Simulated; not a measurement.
# Electronic permittivity of cubic KTaO₃ against volume, and the pressure coefficient of its refractive index

## Problem

When a transparent crystal is compressed, its electrons are packed more densely, which tends to raise the refractive index. They are also bound more stiffly, which tends to lower it. The designer of an optical element under pressure or strain needs to know which effect wins.

Consider the cubic perovskite KTaO₃ under hydrostatic strain. The quantity of interest is the electronic permittivity $\varepsilon_\infty$, at frequencies far above the lattice vibrations and far below the absorption edge. The soft polar mode that dominates the static permittivity of this crystal does not enter.

The rows near rest were computed in the local-density approximation (LDA). Starting structures of one or more of the runs came from the Crystallography Open Database. A further run at a larger volume $V^*$ is withheld as a test.

| quantity | symbol | value | unit | origin |
| --- | --- | --- | --- | --- |
| volume ratio of the withheld run | $V^*/V_0$ | 1.06 | – | imposed in the run |

Rows near rest (computed: unnamed code, plane waves and PAW, LDA, linear response at the zone centre, on cells relaxed at the same level):

| V/V₀ | ln(V/V₀) | P (GPa) | ε∞ | ln(ε∞ − 1) | gap on the mesh (eV) |
| --- | --- | --- | --- | --- | --- |
| 0.980 | −0.02020 | 4.625 | 5.3973 | 1.48099 | 2.179 |
| 1.000 | 0.00000 | −0.002 | 5.4344 | 1.48939 | 2.138 |
| 1.020 | 0.01980 | −4.151 | 5.4734 | 1.49815 | 2.097 |

(a) Find the exponent $n=\mathrm d\ln(\varepsilon_\infty-1)/\mathrm d\ln V$ at rest.

(b) What exponent follows if each cell keeps a fixed polarisability, and how must the polarisability vary to reproduce the rows?

(c) In a picture with a single mean gap, how must that gap vary with volume? Does the fundamental gap vary in the same way?

(d) How does the long-wave refractive index $n_r=\sqrt{\varepsilon_\infty}$ change with pressure?

(e) Predict $\varepsilon_\infty$ at $V^*$ from the fitted exponent, from a fixed polarisability, and from a mean gap that scales as the inverse square of the bond length $d$. Judge the three against the withheld run.

## The exponent at rest

The central difference between the outer rows gives

$$n=\frac{1.49815-1.48099}{0.01980-(-0.02020)}=0.429 .$$

The positive sign means that $\varepsilon_\infty$ grows on expansion and falls on compression.

## Fixed polarisability

For polarisable units that each feel the Lorentz local field, the Clausius-Mossotti relation reads, in Gaussian units,

$$\frac{\varepsilon-1}{\varepsilon+2}=\frac{4\pi\alpha}{3V},$$

where $\varepsilon$ stands for $\varepsilon_\infty$ and $\alpha$ is the polarisability per cell. The logarithmic differential of the left side is $3\,\mathrm d\ln(\varepsilon-1)/(\varepsilon+2)$, so

$$n=\frac{\varepsilon+2}{3}\left(\frac{\mathrm d\ln\alpha}{\mathrm d\ln V}-1\right).$$

With $\alpha$ fixed,

$$n_{CM}=-\frac{5.4344+2}{3}=-2.48 .$$

The sign is opposite to that of the rows. Solving instead for the variation of $\alpha$ that the rows require,

$$\frac{\mathrm d\ln\alpha}{\mathrm d\ln V}=1+\frac{3\times0.429}{5.4344+2}=1.17 .$$

The polarisability must grow slightly faster than the cell itself. A constant $\alpha$ suits molecules or closed shells that do not overlap, whereas here oxygen p and tantalum d states are bonded. The oxygen sites of a perovskite also lack cubic symmetry, so the Lorentz field is an approximation and $\alpha$ is an effective quantity.

## A single mean gap

The Penn picture replaces all interband transitions by one at energy $\bar E$:

$$\varepsilon-1\approx\left(\frac{\hbar\omega_p}{\bar E}\right)^2,\qquad \omega_p^2\propto\frac1V .$$

The second relation holds for a fixed number of valence electrons. Differentiation gives $n=-1-2\,\mathrm d\ln\bar E/\mathrm d\ln V$, and hence

$$\frac{\mathrm d\ln\bar E}{\mathrm d\ln V}=-\frac{0.429+1}{2}=-0.715 .$$

On expansion the square of the mean gap falls faster than the electron density, and this decides the sign.

If $\bar E$ follows hopping integrals that scale as $d^{-2}$, then $\bar E\propto V^{-2/3}$ and $n=-1+\tfrac43=\tfrac13$. The rows ask for a slightly steeper fall. Their closeness to this rule does not establish it for the Ta–O bond: p–d hopping normally falls more steeply than $d^{-2}$, while the ionic part of the gap varies more slowly, and the two may offset each other.

The fundamental gap on the mesh gives

$$\frac{\mathrm d\ln E_g}{\mathrm d\ln V}=\frac{\ln(2.097/2.179)}{0.01980-(-0.02020)}=-0.96 .$$

Put in place of the mean gap, it would give $n\approx0.9$, about twice the value found. The fundamental gap of KTaO₃ is indirect and concerns only the band edges, whereas $\varepsilon_\infty$ is set by strong transitions across the whole zone.

## Refractive index under pressure

The bulk modulus follows from the outer rows:

$$B_0=-\frac{(-4.151)-4.625}{0.01980-(-0.02020)}\ \text{GPa}=219.4\ \text{GPa}.$$

From $n_r^2=\varepsilon$ and $\mathrm dP=-B_0\,\mathrm d\ln V$,

$$\frac{\mathrm dn_r}{\mathrm dP}=-\frac{n(\varepsilon-1)}{2\sqrt{\varepsilon}\,B_0}
=-\frac{0.429\times(5.4344-1)}{2\times\sqrt{5.4344}\times219.4\ \text{GPa}}
=-\frac{1.902}{1023\ \text{GPa}}
=-1.86\times10^{-3}\ \text{GPa}^{-1}.$$

The computed index therefore falls by about 0.002 per GPa, from 2.331 at rest.

The most delicate input is $n$, the small remainder of two opposing terms. An error of 5 % in the mean-gap exponent shifts $n$ by about 0.07, and the pressure coefficient by about a sixth. In visible light the fall should be somewhat steeper, because compression also moves the absorption edge away from the light.

## The larger volume

The fitted exponent gives

$$\varepsilon^*_{\rm fit}=1+(5.4344-1)\times1.060^{0.429}=5.547,$$

a change from rest of $5.547-5.4344=0.113$.

For fixed polarisability, the Clausius-Mossotti ratio at $V^*$ is

$$y=\frac{5.4344-1}{5.4344+2}\times\frac1{1.060}=0.5627,$$

$$\varepsilon^*_{CM}=\frac{1+2\times0.5627}{1-0.5627}=4.860,$$

a change of $4.860-5.4344=-0.574$.

The $d^{-2}$ rule gives

$$\varepsilon^*_{d^{-2}}=1+(5.4344-1)\times1.060^{1/3}=5.521,$$

a change of $5.521-5.4344=0.0866$.

| step | symbol | value | unit |
| --- | --- | --- | --- |
| exponent of the susceptibility, from the rows | $n$ | 0.429 | – |
| exponent for a fixed polarisability (Clausius-Mossotti) | $n_{CM}$ | −2.48 | – |
| growth of the polarisability with volume that the rows imply | $\mathrm d\ln\alpha/\mathrm d\ln V$ | 1.17 | – |
| exponent of the mean gap in the single-gap picture that the rows imply | $\mathrm d\ln\bar E/\mathrm d\ln V$ | −0.715 | – |
| exponent of the fundamental gap on the mesh | $\mathrm d\ln E_g/\mathrm d\ln V$ | −0.96 | – |
| ε∞ by the power law with the fitted exponent | $\varepsilon^*_{\rm fit}$ | 5.547 | – |
| Clausius-Mossotti ratio at fixed polarisability | $y$ | 0.5627 | – |
| ε∞ at fixed polarisability | $\varepsilon^*_{CM}$ | 4.860 | – |
| ε∞ with a mean gap that scales as the inverse square of the bond length | $\varepsilon^*_{d^{-2}}$ | 5.521 | – |
| bulk modulus | $B_0$ | 219.4 | GPa |
| change of the long-wave refractive index with pressure | $\mathrm dn_r/\mathrm dP$ | −0.00186 | 1/GPa |
| change from rest, fitted power law | $\Delta\varepsilon_{(1)}$ | 0.113 | – |
| change from rest, fixed polarisability | $\Delta\varepsilon_{(2)}$ | −0.574 | – |
| change from rest, mean gap ∝ d⁻² | $\Delta\varepsilon_{(3)}$ | 0.0866 | – |

| quantity | model | reference value | unit | model less reference |
| --- | --- | --- | --- | --- |
| ε∞ at V/V₀ = 1.06, fitted power law | 5.547 | 5.561 (a) | – | −0.014 (−0.3 %) |
| ε∞ at V/V₀ = 1.06, fixed polarisability | 4.860 | 5.561 (a) | – | −0.701 (−12.6 %) |
| ε∞ at V/V₀ = 1.06, mean gap ∝ d⁻² | 5.521 | 5.561 (a) | – | −0.040 (−0.7 %) |
| change of ε∞ from rest, fitted power law | 0.113 | 0.126 (a) | – | −0.0130 |

(a) Full calculation of the withheld run: unnamed code, plane waves and PAW, LDA, linear response at the zone centre, on cells relaxed at the same level.

The reference is a full linear-response calculation at the same LDA level. It tests how the laws carry to a larger volume, not how well LDA describes the crystal. At this volume the soft polar mode is unstable in the full calculation, so the test concerns a crystal held in the cubic structure. All three estimates start from the computed value at rest, so the change from rest is the sharper test.

Fixed polarisability fails in sign. The $d^{-2}$ rule has the right sign but yields only about two-thirds of the change. The fitted law falls short by about a tenth of the change, although its error in $\varepsilon_\infty$ itself is only 0.3 %.

The rows near rest show why the fitted law falls short. Below rest, $\ln(\varepsilon_\infty-1)$ rises by about 0.0084 over an interval of 0.02020 in $\ln V$; above rest it rises by about 0.0088 over the shorter interval of 0.01980. The slope thus grows by roughly 0.03 between midpoints 0.02 apart. Full calculations at larger volumes show that the slope keeps growing on expansion. At the rate found near rest, the second-order term at $V^*$ is about $\tfrac12\times(0.03/0.02)\times0.06^2\approx0.003$ in the logarithm, or about 0.01 in $\varepsilon_\infty$. That has the sign and roughly the size of the shortfall: the fitted law misses because it holds the exponent constant.

The $d^{-2}$ estimate shares this error and adds another: its smaller exponent places it a further 0.026 below the fitted law.

Measured cost of this study's runs, whether or not they are used above (LDA, KTaO3, 5 atoms, k-mesh 8×8×8, cutoff 420 eV), all on 8 threads of Arm Neoverse N1, shared host:

| run | runs | wall time |
| --- | --- | --- |
| cell relaxation | 2 | 2.4 to 7.3 s each |
| DFPT phonons and Raman tensors | 1 | 1.7 min |
| SCF | 9 | 1.2 to 1.4 s each |
| DFPT phonons | 9 | 45 to 53 s each |
